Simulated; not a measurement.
Planning a run of the program on CrPbO4 (Crocoite). The input:

```yaml
crystal:
  lattice:
    - [6.79, 0.0, 0.0]
    - [0.0, 7.43, 0.0]
    - [-5.2586571924, 0.0, 6.9533725059]
  atoms:
    - { symbol: Cr, position: [0.6827455781, 0.1648256637, 0.7987421291] }
    - { symbol: Cr, position: [0.3172544219, 0.6648256637, 0.7012578709] }
    - { symbol: Cr, position: [0.3172544219, 0.8351743363, 0.2012578709] }
    - { symbol: Cr, position: [0.6827455781, 0.3351743363, 0.2987421291] }
    - { symbol: Pb, position: [0.1871410961, 0.1341125341, 0.7842370291] }
    - { symbol: Pb, position: [0.8128589039, 0.6341125341, 0.7157629709] }
    - { symbol: Pb, position: [0.8128589039, 0.8658874659, 0.2157629709] }
    - { symbol: Pb, position: [0.1871410961, 0.3658874659, 0.2842370291] }
    - { symbol: O, position: [0.6494316439, 0.0945511798, 0.9623487129] }
    - { symbol: O, position: [0.3505683561, 0.5945511798, 0.5376512871] }
    - { symbol: O, position: [0.3505683561, 0.9054488202, 0.0376512871] }
    - { symbol: O, position: [0.6494316439, 0.4054488202, 0.4623487129] }
    - { symbol: O, position: [0.8549356126, 0.3467126587, 0.8754310506] }
    - { symbol: O, position: [0.1450643874, 0.8467126587, 0.6245689494] }
    - { symbol: O, position: [0.1450643874, 0.6532873413, 0.1245689494] }
    - { symbol: O, position: [0.8549356126, 0.1532873413, 0.3754310506] }
    - { symbol: O, position: [0.1828208078, 0.5129152685, 0.7454805302] }
    - { symbol: O, position: [0.8171791922, 1.0129152685, 0.7545194698] }
    - { symbol: O, position: [0.8171791922, 0.4870847315, 0.2545194698] }
    - { symbol: O, position: [0.1828208078, -0.0129152685, 0.2454805302] }
    - { symbol: O, position: [0.4038137271, 0.2105375638, 0.6106746281] }
    - { symbol: O, position: [0.5961862729, 0.7105375638, 0.8893253719] }
    - { symbol: O, position: [0.5961862729, 0.7894624362, 0.3893253719] }
    - { symbol: O, position: [0.4038137271, 0.2894624362, 0.1106746281] }
kpoints:
  mp_grid: { grid: [4, 4, 4] }
hamiltonian:
  xc: lda
  pseudopotentials: { kind: paw, source: dft }
scf:
  occupations: { method: fixed }
gw:
  n_empty_bands: 680
  ecut_chi: 90.0
  qp_bands: [v4, c4]
  qp_kpoints: band_edges
  screening: { model: contour_deformation }
```

```sh
dft run input.yaml --threads 16 --pin off --max-ram 82944MiB --backend cuda --events-out ev --progress --plain --runs-dir out --devices 1 --max-vram 78GiB
```

Estimate wall time and host memory on 1 × NVIDIA GB200 (shared by 2 runs) with 16 threads of Arm Neoverse V2, shared host.

It took 7.8 min; on shared hardware allow 3.9 min to 16 min. Peak host memory was 15 GiB. The sizes that set the cost: 22609 plane waves a state, 30 irreducible k points, 800 bands summed, 685 plane waves in the screening and 14 SCF cycles.

The screening grows as filled bands × empty bands × pairs of k points, times the square of the screening basis for the matrix.

[Paths, hosts, dates, memory and timing lines, banners, echoed tables and standing remarks are left out of the program output.]

[Logs are printed without paths, hosts, clocks, repeated set-up lines and the standing remarks that a program may print on its own settings, such as how far it seeks lower states.]

[Runs of the session that timed out or met a known fault of the program may be left out.]

[Cells called generated may have been cut or substituted from an entry of the Crystallography Open Database or the Materials Project.]

[Hosts, paths, dates, database ids (printed as entryN), source tags and the programs' standing remarks are cut or masked in the printed files.]
